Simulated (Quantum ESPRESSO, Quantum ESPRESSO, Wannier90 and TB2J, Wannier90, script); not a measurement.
**FeO: a test of exchange couplings that could not be completed**

Aim: exchange couplings of FeO from a Wannier model, and a test of them on the energies of other orders.

Main program and level: Quantum ESPRESSO, Wannier90 and TB2J; PBE, plane waves, collinear spins.

The database entry behind the starting cell differs from later determinations by our own check (inexact against later determinations), so it need not match the best structure at ambient conditions.

### 1. Starting point

It takes space group Fm-3m (No. 225, cubic). The conventional cell has a = 4.311 Å, b = 4.311 Å, c = 4.311 Å, α = 90.00°, β = 90.00°, γ = 90.00°. Fe has 6 O at 2.16 Å nearest. O has 6 Fe at 2.16 Å nearest. Farther neighbours and most contacts between anions are not listed.

The cell is taken from the Crystallography Open Database. 

### 2. Collinear state

Isotropic couplings come from the two spin channels of a collinear state, so this run has no spin–orbit coupling. It also sets the energy scale for the windows.

Starting order: parallel moments.

File scf.in:

```
&control
  calculation = 'scf', prefix = 'w', outdir = './tmp', pseudo_dir = './pseudo'
/
&system
  ibrav = 0, nat = 2, ntyp = 2
  ecutwfc = 77
  occupations = 'smearing', smearing = 'fd', degauss = 0.003675
  nbnd = 17
  nspin = 2
  starting_magnetization(1) = 0.375
/
&electrons
  conv_thr = 1e-09, mixing_beta = 0.4, mixing_mode = 'plain', electron_maxstep = 100
/
CELL_PARAMETERS angstrom
 0.00000000 2.15540000 2.15540000
 2.15540000 0.00000000 2.15540000
 2.15540000 2.15540000 0.00000000
ATOMIC_SPECIES
 Fe 1.0 Fe.upf
 O 1.0 O.upf
ATOMIC_POSITIONS crystal
 Fe 0.00000000 0.00000000 0.00000000
 O 0.50000000 0.50000000 0.50000000
K_POINTS automatic
 8 8 8 0 0 0
```

Command:

```console
> OMP_NUM_THREADS=1 mpirun -n 4 pw.x -nk 4 -in scf.in > scf.out
```

What it wrote:

```text
[excerpt: banner, timings and solver notes left out]
Program PWSCF v.7.5 starts
     bravais-lattice index     =            0
     lattice parameter (alat)  =       5.7603  a.u.
     unit-cell volume          =     135.1482 (a.u.)^3
     number of atoms/cell      =            2
     number of atomic types    =            2
     number of electrons       =        22.00
     number of Kohn-Sham states=           17
     kinetic-energy cutoff     =      77.0000  Ry
     charge density cutoff     =     308.0000  Ry
     scf convergence threshold =      1.0E-09
     mixing beta               =       0.4000
     number of iterations used =            8  plain     mixing
     Exchange-correlation= PBE
                           (   1   4   3   4   0   0   0)
     celldm(1)=   5.760255  celldm(2)=   0.000000  celldm(3)=   0.000000
     celldm(4)=   0.000000  celldm(5)=   0.000000  celldm(6)=   0.000000
     crystal axes: (cart. coord. in units of alat)
               a(1) = (   0.000000   0.707107   0.707107 )
               a(2) = (   0.707107   0.000000   0.707107 )
               a(3) = (   0.707107   0.707107   0.000000 )
     reciprocal axes: (cart. coord. in units 2 pi/alat)
               b(1) = ( -0.707107  0.707107  0.707107 )
               b(2) = (  0.707107 -0.707107  0.707107 )
               b(3) = (  0.707107  0.707107 -0.707107 )
     PseudoPot. # 1 for Fe read from file:
     ./pseudo/Fe.upf
     Pseudo is Norm-conserving + core correction, Zval = 16.0
     Generated using ONCVPSP code by D. R. Hamann
     PseudoPot. # 2 for O  read from file:
     ./pseudo/O.upf
     Pseudo is Norm-conserving + core correction, Zval =  6.0
     Generated using ONCVPSP code by D. R. Hamann
     atomic species   valence    mass     pseudopotential
     Fe               16.00     1.00000     Fe( 1.00)
     O                 6.00     1.00000     O ( 1.00)
     Starting magnetic structure
     atomic species   magnetization
     Fe              0.375
     O               0.000
     48 Sym. Ops., with inversion, found
   Cartesian axes
     site n.     atom                  positions (alat units)
         1        Fe     tau(   1) = (   0.0000000   0.0000000   0.0000000  )
         2        O      tau(   2) = (   0.7071068   0.7071068   0.7071068  )
     number of k points=    29  Fermi-Dirac smearing, width (Ry)=  0.0037
[... cut ...]
          k =-0.1768-0.5303 0.7071 (  1543 PWs)   bands (ev):
   -71.3053 -37.3207 -37.2960 -37.2892  -4.4299   7.7237   9.5552   9.7136
    13.5815  15.3352  15.4432  15.7729  16.4793  21.5043  24.4678  25.5906
    29.2283
          k =-0.0884-0.4419 0.6187 (  1551 PWs)   bands (ev):
   -71.3046 -37.3199 -37.3051 -37.2909  -4.2951   7.9321   8.7414   9.4849
    14.1874  15.1057  15.4578  16.0235  16.6378  22.6750  23.8421  24.7482
    28.4534
          k = 0.0000-0.3536 0.5303 (  1550 PWs)   bands (ev):
   -71.3049 -37.3170 -37.3080 -37.2873  -4.3060   7.8268   8.6485   9.4487
    14.7304  14.8304  15.4042  15.9749  17.0028  22.7032  23.9487  24.3955
    28.5554
          k =-0.7071 0.1768-0.0000 (  1546 PWs)   bands (ev):
   -71.3042 -37.3246 -37.2997 -37.2946  -4.3157   7.8863   9.4353   9.5601
    13.4531  15.3352  15.4912  15.7950  16.2375  21.9496  23.9226  25.5112
    28.9413
          k =-0.7071 0.3536 0.0000 (  1564 PWs)   bands (ev):
   -71.3044 -37.3125 -37.3125 -37.2954  -4.2629   8.4844   8.4844   9.0695
    14.6729  14.6729  15.4907  15.8503  16.5840  23.2944  24.3525  24.3525
    27.2802
     the Fermi energy is    14.7348 ev
!    total energy              =    -283.72559989 Ry
     estimated scf accuracy    <          3.8E-10 Ry
     smearing contrib. (-TS)   =      -0.00095927 Ry
     internal energy E=F+TS    =    -283.72464062 Ry
     The total energy is F=E-TS. E is the sum of the following terms:
     one-electron contribution =    -124.84449512 Ry
     hartree contribution      =      75.18857455 Ry
     xc contribution           =     -44.04116403 Ry
     ewald contribution        =    -190.02755602 Ry
     total magnetization       =     4.00 Bohr mag/cell
     absolute magnetization    =     4.02 Bohr mag/cell
     convergence has been achieved in  10 iterations
     XML data file, charge density, pseudopotentials, collected wavefunctions
     Called by init_run:
     Called by electrons:
     Called by c_bands:
     Called by *egterg:
     Called by h_psi:
                                        0.00s GPU  (     494 calls)
     General routines
     Parallel routines
=------------------------------------------------------------------------------=
   JOB DONE.
=------------------------------------------------------------------------------=
=------------------------------------------------------------------------------=
   JOB DONE.
=------------------------------------------------------------------------------=
```

The job ended after 8.2 s (4 MPI ranks of Arm Neoverse V1, shared host).

Read from the output:

```
Fermi energy           : 14.73 eV
magnetization          : 4 μB
absolute magnetization : 4.02 μB
```

Spin moment in the sphere by atom:

```
atom  spin moment in the sphere (μB)
 Fe1                            3.47
  O2                            0.32
```

The run ends ferromagnetic, in the typed pattern.

### 3. States on the Wannier mesh

This interface needs every point of a uniform mesh, without symmetry, and many empty states for the outer window.

File nscf.in:

```
&control
  calculation = 'nscf', prefix = 'w', outdir = './tmp', pseudo_dir = './pseudo', verbosity = 'low'
/
&system
  ibrav = 0, nat = 2, ntyp = 2
  ecutwfc = 77
  occupations = 'smearing', smearing = 'fd', degauss = 0.003675
  nbnd = 21
  nspin = 2
  starting_magnetization(1) = 0.375
  nosym = .true., noinv = .true.
/
&electrons
  conv_thr = 1e-09, mixing_beta = 0.4, mixing_mode = 'plain', electron_maxstep = 100, diago_full_acc = .true.
/
CELL_PARAMETERS angstrom
 0.00000000 2.15540000 2.15540000
 2.15540000 0.00000000 2.15540000
 2.15540000 2.15540000 0.00000000
ATOMIC_SPECIES
 Fe 1.0 Fe.upf
 O 1.0 O.upf
ATOMIC_POSITIONS crystal
 Fe 0.00000000 0.00000000 0.00000000
 O 0.50000000 0.50000000 0.50000000
K_POINTS crystal
216
 0.0000000000 0.0000000000 0.0000000000 0.00462963
 0.0000000000 0.0000000000 0.1666666667 0.00462963
 0.0000000000 0.0000000000 0.3333333333 0.00462963
 ... (the rest of the uniform mesh)
```

Command:

```console
> OMP_NUM_THREADS=1 mpirun -n 4 pw.x -nk 4 -in nscf.in > nscf.out
```

What it wrote:

```text
[excerpt: banner, timings and solver notes left out]
[banner, memory and clock lines left out]
     bravais-lattice index     =            0
     lattice parameter (alat)  =       5.7603  a.u.
     unit-cell volume          =     135.1482 (a.u.)^3
     number of atoms/cell      =            2
     number of atomic types    =            2
     number of electrons       =        22.00
     number of Kohn-Sham states=           21
     kinetic-energy cutoff     =      77.0000  Ry
     charge density cutoff     =     308.0000  Ry
[...]
new r_m :   0.2917 (alat units)  1.6802 (a.u.) for type    2
     The potential is recalculated from file :
     ./tmp/w.save/charge-density
     Starting wfcs are   14 randomized atomic wfcs +    7 random wfcs
     Band Structure Calculation
     End of band structure calculation
     Number of k-points >= 100: set verbosity='high' to print the bands.
     the Fermi energy is    14.7349 ev
     (compare with:    14.7348 eV, computed in scf)
     XML data file, pseudopotentials, collected wavefunctions
                                        0.00s GPU  (    3567 calls)
                                        0.00s GPU  (    3567 calls)
```

Elapsed: 39 s, on 4 MPI ranks.

### 4. The interface to Wannier90, spin up

Overlaps and projections are written for Wannier90; the same call with spin_component = 'down' serves the other channel.

File pw2wan.in:

```
&inputpp
  outdir = './tmp', prefix = 'w', seedname = 'w_up'
  write_mmn = .true., write_amn = .true., spin_component = 'up'
/
```

Command:

```console
> OMP_NUM_THREADS=1 mpirun -n 4 pw2wannier90.x -in pw2wan.in > pw2wannier90_up.out
```

What it wrote:

```text
[excerpt: banner, timings and solver notes left out]
[banner, memory and clock lines left out]
     Reading nscf_save data
     ./tmp/w.save/
     IMPORTANT: XC functional enforced from input :
     Exchange-correlation= PBE
                           (   1   4   3   4   0   0   0)
     Any further DFT definition will be discarded
     Please, verify this is what you really want
     Check: negative core charge=   -0.000001
     Reading collected, re-writing distributed wavefunctions
      Spin CASE ( up )
  Wannier mode is: standalone
  -----------------
  *** Reading nnkp
[...]
0.000000    0.000000    0.000000  2  1  1    1.000000
[... cut ...]
  Reading data about k-point neighbours
  All neighbours are found
  Opening pp-files
  *** Compute  A projections
  Number of local k points =      432
     431     432
  AMN calculated
  ---------------
  *** Compute  M
  ---------------
  Number of local k points =      432
     431     432
  MMN calculated
  *** Orbital terms are not computed
  *** SHC terms are not computed
  ----------------
  *** Write bands
  ----------------
  *** Plot info is not printed
  *** Parity info is not printed
  ------------
  *** Stop pp
  ------------
     Internal routines:
     Internal routines:
```

The job ended after 13 s (4 MPI ranks; 51 s of CPU time).

### 5. Wannier90, spin up

Wannier90 first disentangles the subspace, then fixes the gauge.

File w_up.win:

```
num_wann = 10
num_bands = 17
exclude_bands = 1-4
dis_win_max = 35.2
dis_froz_max = 17.73
dis_num_iter = 200
dis_conv_tol = 1e-7
dis_mix_ratio = 0.8
num_iter = 100
conv_tol = 1e-6
conv_window = 4
num_print_cycles = 50
guiding_centres = true
write_hr = true
write_xyz = true
begin projections
f=0.000000,0.000000,0.000000:s;d
f=0.500000,0.500000,0.500000:s;p
end projections
begin unit_cell_cart
ang
 0.00000000 2.15540000 2.15540000
 2.15540000 0.00000000 2.15540000
 2.15540000 2.15540000 0.00000000
end unit_cell_cart
begin atoms_frac
Fe 0.00000000 0.00000000 0.00000000
O 0.50000000 0.50000000 0.50000000
end atoms_frac
mp_grid = 6 6 6
begin kpoints
 0.0000000000 0.0000000000 0.0000000000
 0.0000000000 0.0000000000 0.1666666667
 0.0000000000 0.0000000000 0.3333333333
 ... (the rest of the uniform mesh)
end kpoints
```

Command:

```console
> OMP_NUM_THREADS=1 mpirun -n 4 wannier90.x w_up > wannier90_up.out
```

What it wrote:

```text
[excerpt: banners, tables of k-points and intermediate centres left out]
                                    SYSTEM
                                    ------
                              Lattice Vectors (Ang)
                    a_1     0.000000   2.155400   2.155400
                    a_2     2.155400   0.000000   2.155400
                    a_3     2.155400   2.155400   0.000000
                   Unit Cell Volume:      20.02690  (Ang^3)
                        Reciprocal-Space Vectors (Ang^-1)
                    b_1    -1.457545   1.457545   1.457545
[...]
 All done: wannier90 exiting
```

This step gave:

| Quantity | Value |
| --- | --- |
| gauge-invariant spread | 6.017 Å² |
| diagonal spread | 0 Å² |
| off-diagonal spread | 0.9907 Å² |
| total spread | 7.008 Å² |

Interpolated by postw90 (geninterp) along a path through the zone, the model misses the run's bands near the Fermi energy by 55 meV r.m.s. (156 meV at most).

### 6. Wannier90, spin down

w_dn.win is the same file as w_up.win; the overlaps are those of the other spin channel.

Command:

```console
> OMP_NUM_THREADS=1 mpirun -n 4 wannier90.x w_dn > wannier90_dn.out
```

What it wrote:

```text
[excerpt: banners, tables of k-points and intermediate centres left out]
                                    SYSTEM
                                    ------
                              Lattice Vectors (Ang)
                    a_1     0.000000   2.155400   2.155400
                    a_2     2.155400   0.000000   2.155400
                    a_3     2.155400   2.155400   0.000000
                   Unit Cell Volume:      20.02690  (Ang^3)
                        Reciprocal-Space Vectors (Ang^-1)
                    b_1    -1.457545   1.457545   1.457545
[...]
 All done: wannier90 exiting
```

Read from the output:

```
gauge-invariant spread : 6.669 Å²
diagonal spread        : 0 Å²
off-diagonal spread    : 1.099 Å²
total spread           : 7.768 Å²
```

Interpolated by postw90 (geninterp) along a path through the zone, the model misses the run's bands near the Fermi energy by 8.8 meV r.m.s. (80 meV at most).

[end of part 1 of 2]

[Logs and program files are shortened in this print: banners, set-up blocks, solver, clock and traceback lines can be left out without a mark of their own.]

[Logs are printed without paths, hosts, clocks, repeated set-up lines and the standing remarks that a program may print on its own settings, such as how far it seeks lower states.]

[Hosts, paths, dates, database ids (printed as entryN), source tags and the programs' standing remarks are cut or masked in the printed files.]

[Where a cell is said to come from a database of computed structures, the database is the Materials Project.]

[Lattice constants of own cells that a recipe calls measured were typed without a cited source.]
